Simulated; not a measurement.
## BP: converging an optical spectrum

Numerical settings are varied one series at a time, to find where the response of BP stops changing and what that costs.

Program: an electronic-structure code. Level of theory: DFT, PBE, plane-wave PAW, default files, scalar-relativistic, independent-particle optical response without local fields. Results are calculated unless marked as measured.

### Step 1. Starting point

The structure is cubic, space group F-43m (No. 216). The conventional cell has a = 4.538 Å, b = 4.538 Å, c = 4.538 Å, α = 90.00°, β = 90.00°, γ = 90.00°. P has 4 B at 1.97 Å nearest. Nearest to B lie 4 P at 1.97 Å. Farther neighbours are not listed.

### Step 2. Ground state and bands

The self-consistent density comes first; it also tells whether there is a gap, which decides the occupations and the need for a Drude term.

input.yaml

```yaml
crystal:
  lattice:
    - [0.0, 2.269, 2.269]
    - [2.269, 0.0, 2.269]
    - [2.269, 2.269, 0.0]
  atoms:
    - { symbol: P, position: [0.75, 0.75, 0.75] }
    - { symbol: B, position: [0.0, 0.0, 0.0] }
kpoints:
  mp_grid: { grid: [8, 8, 8] }
  band_path:
    path:
      - [[0.0, 0.0, 0.0], [0.5, 0.0, 0.5], [0.5, 0.25, 0.75], [0.375, 0.375, 0.75], [0.0, 0.0, 0.0], [0.5, 0.5, 0.5], [0.625, 0.25, 0.625], [0.5, 0.25, 0.75], [0.5, 0.5, 0.5], [0.375, 0.375, 0.75]]
      - [[0.625, 0.25, 0.625], [0.5, 0.0, 0.5]]
    npoints: 5
scf:
  occupations: { method: fermi_dirac, width: 0.05 }
  n_extra_bands: 6
hamiltonian:
  xc: pbe
  pseudopotentials: { kind: paw }
output:
  forces: true
  stress: true
  populations: true
  write_bands: true
```

Launch:

```sh
> dft run input.yaml --threads 4 --pin off --max-ram 8192MiB --backend cpu --events-out ev --progress --plain --runs-dir out
```

The log of the run:

```text
[...]
Crystal: 2 atoms, lattice volume = 23.363 Å³
Basis set: ecut = 420 eV, 459 PW (Γ), exchange–correlation on 48×48×48 points (8 copies of the dense FFT grid, shifted against one another)
Bands: 10, of which v1, the nominal top of the filled ones, is band 4 counted from 1 (3 counted from 0)
[...]
Space group: F-43m (ITA 216), of the structure as read, at distance tolerance 2.9e-5 Å
k-points: 29 of 512 (time reversal used)
[...]
preconditioner: auto → none  [insulator: Δε(μ)=1.269 eV  Ē_g=14.974 eV  σ=0.050 eV  W_gap=1.00  n_scr=0 (ndim 8)  ℏωp=21.7 eV  f_vac=0.000  D(μ)=0.00/eV (n_scr^D=0)  ε∞_Penn≈3.1]
[...]
SCF 1 converged in 6 iterations: F = -912.444578 eV  dr2 = 3.31e-8
[...]
SCF converged after 6 iterations
Free energy (F): -912.444578 eV
[...]
Fermi energy:    9.881118 eV
[...]
```

Run time: 0.46 s. Hardware: 4 threads of Arm Neoverse V2, shared host; peak memory 0.27 GiB; 1.4 s of CPU time.

There is a gap, 1.24 eV on the path, so no carriers' term is needed. The cell is left with a pressure of 1.1 GPa, as it stands unrelaxed at this level.

### Step 3. Spectrum

With the density converged, the vertical transitions are summed over the zone.

input.yaml, the sections that differ from step 2:

```yaml
kpoints:
  mp_grid: { grid: [8, 8, 8] }
scf:
  occupations: { method: fixed }
output:
  optics:
    e_range: [0, 15]
    de: 0.05
    sigma: 0.15
    nscf_kmesh: { grid: [12, 12, 12] }
    bands: { spectra_wanted_up_to: 15 }
# crystal, hamiltonian: as in step 2
```

The log of the run:

```text
[...]
Crystal: 2 atoms, lattice volume = 23.363 Å³
Basis set: ecut = 420 eV, 459 PW (Γ)
Bands: 8, of which v1, the nominal top of the filled ones, is band 4 counted from 1 (3 counted from 0)
[...]
k-points: 29 of 512 (time reversal used)
[...]
SCF 1 converged in 8 iterations: F = -912.444574 eV  dr2 = 1.79e-12
[...]
SCF converged after 8 iterations
Free energy (F): -912.444574 eV
[...]
Fermi energy:    9.265197 eV
[...]
(head of the table of spectra)
# eps_inf(xx yy zz) = 9.494902 9.494902 9.494902
# eps_inf_bands = all
# eps_inf_summed_bands(xx yy zz) = 9.473393 9.473393 9.473393
# eps_inf_completed(xx yy zz) = 9.494902 9.494902 9.494902
# k_sum = mesh_cells
# eps2_relative_error = 0.0015
# eps_inf_relative_error = 0.0039
# f_sum_n_eff(xx yy zz) = 6.885087 6.885087 6.885087 of n_electrons = 8.000000
# f_sum_n_eff_momentum_only(xx yy zz) = 8.357659 8.357659 8.357659
# n_bands = 15
# n_bands_set_by = photon_energy
# valid_up_to_ev = 21.078427
# evaluated_top_ev = 40.900000
# all_electron_strengths = true
# band_completion = completed
# lanczos_steps = 5
# wanted_up_to_ev = 15.000000
# change_inside_cells = 0.0001 (estimated)
```

Elapsed: 2.8 s, on 4 threads; peak memory 0.4 GiB.

Im ε, any direction against photon energy; read off at these points:

photon energy (eV), Im ε, any direction and a bar:
```
     3.00        0.0 
     3.50        2.0 #
     4.00        4.9 ###
     4.50        7.3 #####
     5.00       11.0 #######
     5.50       23.1 ###############
     5.85       46.5 ##############################
     6.00       37.3 ########################
     6.50       18.9 ############
     7.00       12.4 ########
     7.50        9.2 ######
     8.00        7.5 #####
     8.50        6.0 ####
     9.00        4.7 ###
     9.50        3.7 ##
    10.00        2.9 ##
    10.50        2.6 ##
    11.00        2.4 ##
    11.50        1.9 #
    12.00        1.7 #
    12.50        1.5 #
    13.00        1.2 #
    13.50        1.1 #
    14.00        1.0 #
    14.50        0.8 #
    15.00        0.7
```

The Im ε, any direction has its highest peak at 5.85 eV. 

### Step 4. K-mesh of the sum at mesh points

A plain sum over mesh points converges slowly, because sharp features of the joint density of states are sampled at few places.

input.yaml, as its differences from that of step 3:

```diff
@@ -20,3 +20,4 @@
     sigma: 0.15
-    nscf_kmesh: { grid: [12, 12, 12] }
+    nscf_kmesh: { grid: [5, 5, 5] }
+    kdotp_interpolation: "off"
     bands: { spectra_wanted_up_to: 15 }
```

The other runs of the series differ from it in this setting alone.

| k-mesh of the sum at mesh points | electronic dielectric constant ε∞, mean over x, y and z (by symmetry where fewer were run) | against the last (%) | curve against the last (%) | time | memory (GiB) |
| --- | --- | --- | --- | --- | --- |
| 5×5×5 | 11.79 | +24.19 | 89.9 | 0.94 s | 0.26 |
| 7×7×7 | 10.11 | +6.48 | 55.6 | 1 s | 0.26 |
| 9×9×9 | 9.658 | +1.71 | 45.6 | 1.1 s | 0.26 |
| 12×12×12 | 9.517 | +0.22 | 31.5 | 1.4 s | 0.27 |
| 16×16×16 | 9.497 | +0.02 | 24.9 | 1.9 s | 0.3 |
| 22×22×22 | 9.496 | +0.00 | 0.0 | 3.5 s | 0.36 |

The curve's departure is the area between Im ε of a run and of the last, over the area under the last, as far as both reach. Times are for 4 threads of Arm Neoverse V2, shared host.

The Im ε has structure finer than the step of the table below, so its rows give means over 0.5 eV, whole bins alone (the curve runs from 0 to 15 eV). Peaks (eV: height): 5×5×5 3.40: 15.4, 4.35: 21.5, 5.70: 113, 6.40: 26.1; 12×12×12 5.75: 49.8, 6.75: 33.7; 22×22×22 6.00: 43.9.

The runs together. The Im ε by photon energy; means over each step:

| photon energy (eV) | 5×5×5 | 12×12×12 | 22×22×22 |
| --- | --- | --- | --- |
| 2.5 | 0 | 0 | 0 |
| 3.0 | 0.637 | 0.0461 | 0.0107 |
| 3.5 | 7.57 | 1.43 | 1.86 |
| 4.0 | 2.62 | 5.97 | 4.91 |
| 4.5 | 10.3 | 6.66 | 7.33 |
| 5.0 | 19.9 | 12.0 | 11.2 |
| 5.5 | 66.9 | 29.9 | 25.3 |
| 6.0 | 33.6 | 25.4 | 38.8 |
| 6.5 | 16.3 | 21.0 | 14.7 |
| 7.0 | 0.212 | 18.9 | 15.0 |
| 7.5 | 1.71 | 9.84 | 8.53 |
| 8.0 | 2.22 | 3.58 | 6.93 |
| 8.5 | 2.41 | 4.84 | 6.74 |
| 9.0 | 5.50 | 4.66 | 4.57 |
| 9.5 | 3.73 | 5.37 | 3.49 |
| 10.0 | 2.64 | 3.91 | 3.03 |
| 10.5 | 5.07 | 2.28 | 2.75 |
| 11.0 | 4.95 | 1.35 | 2.22 |
| 11.5 | 4.71 | 1.92 | 1.83 |
| 12.0 | 1.03 | 1.84 | 1.84 |
| 12.5 | 1.99 | 1.65 | 1.58 |
| 13.0 | 0.539 | 1.24 | 0.995 |
| 13.5 | 0.471 | 1.10 | 1.21 |
| 14.0 | 0.438 | 0.836 | 1.01 |
| 14.5 | 1.22 | 0.875 | 0.732 |

From 12×12×12 on, the result stays within 1 % of the last run, at 40 % of its time. The curve still moves by 25 % between the last two runs.

### Step 5. K-mesh with k·p interpolation

Interpolation inside the mesh's cells should converge on much coarser meshes.

input.yaml, as its differences from that of step 4:

```diff
@@ -20,4 +20,3 @@
     sigma: 0.15
-    nscf_kmesh: { grid: [5, 5, 5] }
-    kdotp_interpolation: "off"
+    nscf_kmesh: { grid: [6, 6, 6] }
     bands: { spectra_wanted_up_to: 15 }
```

The other runs of the series differ from it in this setting alone.

| k-mesh with k·p interpolation | electronic dielectric constant ε∞, mean over x, y and z (by symmetry where fewer were run) | against the last (%) | main peak (eV) | curve against the last (%) | time | memory (GiB) |
| --- | --- | --- | --- | --- | --- | --- |
| 6×6×6 | 9.493 | -0.02 | 5.83 | 0.2 | 1.2 s | 0.35 |
| 10×10×10 | 9.495 | -0.01 | 5.84 | 0.0 | 2.1 s | 0.38 |
| 12×12×12 | 9.495 | -0.01 | 5.84 | 0.0 | 2.8 s | 0.4 |
| 18×18×18 | 9.495 | +0.00 | 5.84 | 0.0 | 4.4 s | 0.48 |

Times are for 4 threads of Arm Neoverse V2, shared host.

The runs together. Table of Im ε by photon energy; read off at these points:

| photon energy (eV) | 6×6×6 | 12×12×12 | 18×18×18 |
| --- | --- | --- | --- |
| 3.00 | 6.8e-5 | 7.5e-5 | 7.7e-5 |
| 3.50 | 1.96 | 1.97 | 1.97 |
| 4.00 | 4.92 | 4.92 | 4.91 |
| 4.50 | 7.22 | 7.27 | 7.27 |
| 5.00 | 11.0 | 11.0 | 11.0 |
| 5.50 | 23.1 | 23.1 | 23.2 |
| 5.85 | 46.5 | 46.5 | 46.6 |
| 6.00 | 37.1 | 37.3 | 37.3 |
| 6.50 | 19.0 | 18.9 | 18.9 |
| 7.00 | 12.4 | 12.4 | 12.4 |
| 7.50 | 9.22 | 9.20 | 9.20 |
| 8.00 | 7.50 | 7.49 | 7.49 |
| 8.50 | 6.04 | 6.05 | 6.05 |
| 9.00 | 4.77 | 4.73 | 4.73 |
| 9.50 | 3.69 | 3.68 | 3.68 |
| 10.00 | 2.93 | 2.92 | 2.92 |
| 10.50 | 2.59 | 2.59 | 2.59 |
| 11.00 | 2.38 | 2.39 | 2.39 |
| 11.50 | 1.89 | 1.89 | 1.89 |
| 12.00 | 1.74 | 1.75 | 1.75 |
| 12.50 | 1.48 | 1.47 | 1.47 |
| 13.00 | 1.22 | 1.22 | 1.22 |
| 13.50 | 1.08 | 1.08 | 1.08 |
| 14.00 | 0.962 | 0.962 | 0.962 |
| 14.50 | 0.845 | 0.844 | 0.844 |
| 15.00 | 0.729 | 0.727 | 0.727 |

Even the cheapest run, 6×6×6, lies within 1 % of the last. The whole curve is within 5 % from 6×6×6 on.

### Step 6. Number of bands

Each empty band adds transitions at higher energy and a little to the static response.

input.yaml, as its differences from that of step 5:

```diff
@@ -20,3 +20,3 @@
     sigma: 0.15
-    nscf_kmesh: { grid: [6, 6, 6] }
-    bands: { spectra_wanted_up_to: 15 }
+    nscf_kmesh: { grid: [12, 12, 12] }
+    bands: { spectra_wanted_up_to: 6 }
```

The other runs of the series differ from it in this setting alone.

| number of bands | ε∞ from the summed bands alone | against the last (%) | main peak (eV) | time | memory (GiB) |
| --- | --- | --- | --- | --- | --- |
| 9 bands | 9.392 | -1.03 | 5.84 | 2 s | 0.34 |
| 12 bands | 9.462 | -0.29 | 5.84 | 2.4 s | 0.38 |
| 15 bands | 9.473 | -0.17 | 5.84 | 2.8 s | 0.4 |
| 23 bands | 9.486 | -0.03 | 5.84 | 3.7 s | 0.44 |
| 30 bands | 9.489 | +0.00 | 5.84 | 4.6 s | 0.49 |

Times are for 4 threads of Arm Neoverse V2, shared host.

The runs together. The Im ε, 9 bands = 15 bands = 30 bands by photon energy; read off at these points:

photon energy (eV), Im ε, 9 bands = 15 bands = 30 bands and a bar:
```
    3.000        0.0 
    3.250        0.1 
    3.500        2.0 #
    3.750        3.8 ##
    4.000        4.9 ###
    4.250        6.0 ####
    4.500        7.3 #####
    4.750        8.9 ######
    5.000       11.0 #######
    5.250       14.2 #########
    5.500       23.1 ###############
    5.750       43.8 ############################
    5.850       46.6 ##############################
    6.000       37.3 ########################
    6.250       22.4 ##############
    6.500       19.0 ############
    6.750       15.2 ##########
    7.000       12.4 ########
```

From 12 bands on, the result stays within 1 % of the last run, at 53 % of its time. With the program's estimate for the higher bands added, the runs give 9.494 to 9.497, so the estimate removes most of this error.

### Step 7. Basis size

The basis has to describe filled and empty states alike.

input.yaml, as its differences from that of step 6:

```diff
@@ -15,2 +15,4 @@
   pseudopotentials: { kind: paw }
+basis:
+  ecutwfc: 230.0
 output:
@@ -21,2 +23,2 @@
     nscf_kmesh: { grid: [12, 12, 12] }
-    bands: { spectra_wanted_up_to: 6 }
+    bands: { spectra_wanted_up_to: 15 }
```

The other runs of the series differ from it in this setting alone.

| basis size | electronic dielectric constant ε∞, mean over x, y and z (by symmetry where fewer were run) | against the last (%) | main peak (eV) | curve against the last (%) | time | memory (GiB) |
| --- | --- | --- | --- | --- | --- | --- |
| 230 eV | 9.447 | -0.50 | 5.87 | 3.7 | 2.1 s | 0.39 |
| 290 eV | 9.485 | -0.10 | 5.84 | 0.9 | 2.3 s | 0.38 |
| 360 eV | 9.496 | +0.02 | 5.84 | 0.0 | 2.6 s | 0.39 |
| 420 eV | 9.495 | +0.00 | 5.84 | 0.0 | 2.8 s | 0.4 |
| 520 eV | 9.495 | +0.00 | 5.84 | 0.0 | 3 s | 0.41 |
| 670 eV | 9.495 | +0.00 | 5.84 | 0.0 | 3.7 s | 0.42 |

Times are for 4 threads of Arm Neoverse V2, shared host.

Even the cheapest run, 230 eV, lies within 1 % of the last. The whole curve is within 5 % from 230 eV on.

### Step 8. K-mesh of the static perturbation run

This series holds local fields and the functional's kernel, unlike the sums above. Perturbation theory needs no empty bands, but the field response converges with the mesh more slowly than the energy.

input.yaml, the sections that differ from step 7:

```yaml
kpoints:
  mp_grid: { grid: [5, 5, 5] }
dielectric:
  field_mesh: kpoints
# crystal, scf, hamiltonian: as in step 7
# basis: removed
# output: removed
```

The other runs of the series differ from it in this setting alone.

| k-mesh of the static perturbation run | electronic dielectric constant ε∞, mean over x, y and z (by symmetry where fewer were run) | against the last (%) | time | memory (GiB) |
| --- | --- | --- | --- | --- |
| 5×5×5 | 8.341 | -8.60 | 0.8 s | 0.27 |
| 6×6×6 | 8.677 | -4.92 | 0.96 s | 0.29 |
| 8×8×8 | 8.997 | -1.42 | 1.4 s | 0.31 |
| 11×11×11 | 9.126 | +0.00 | 3 s | 0.37 |

Times are for 4 threads of Arm Neoverse V2, shared host.

The last two runs still differ by 1.4 %, so the k-mesh of the static perturbation run isn't converged to 1 % within this series.

### Step 9. Summary of results

- k-mesh of the sum at mesh points: 12×12×12 (9.517, 1.4 s)
- k-mesh with k·p interpolation: 6×6×6 (9.493, 1.2 s)
- number of bands: 12 bands (9.462, 2.4 s)
- basis size: 230 eV (9.447, 2.1 s)
- k-mesh of the static perturbation run: not converged (9.126, 3 s)

In words: Settings that hold the static response within 1 %: k-mesh of the sum at mesh points: 12×12×12; number of bands (summed bands alone): 12 bands; basis size: 230 eV; k-mesh with k·p interpolation: 6×6×6. Not converged here: k-mesh of the static perturbation run. The static response is most sensitive to the k-mesh of the sum at mesh points, where the cheapest run is off by 24.2 %. For the whole curve within 5 %: k-mesh with k·p interpolation: 6×6×6; basis size: 230 eV. Converging each setting alone doesn't prove that they hold together. Convergence concerns the numerics only. In the base spectrum excitons and phonon-assisted transitions are missing, and so are local fields; PBE gaps are as a rule too small, which pulls the onset down and ε∞ up. In the base run ε includes the program's bounded estimate of what the bands above those summed add.

[Logs are printed without paths, hosts, clocks, repeated set-up lines and the standing remarks that a program may print on its own settings, such as how far it seeks lower states.]

[Hosts, paths, dates, database ids (printed as entryN), source tags and the programs' standing remarks are cut or masked in the printed files.]
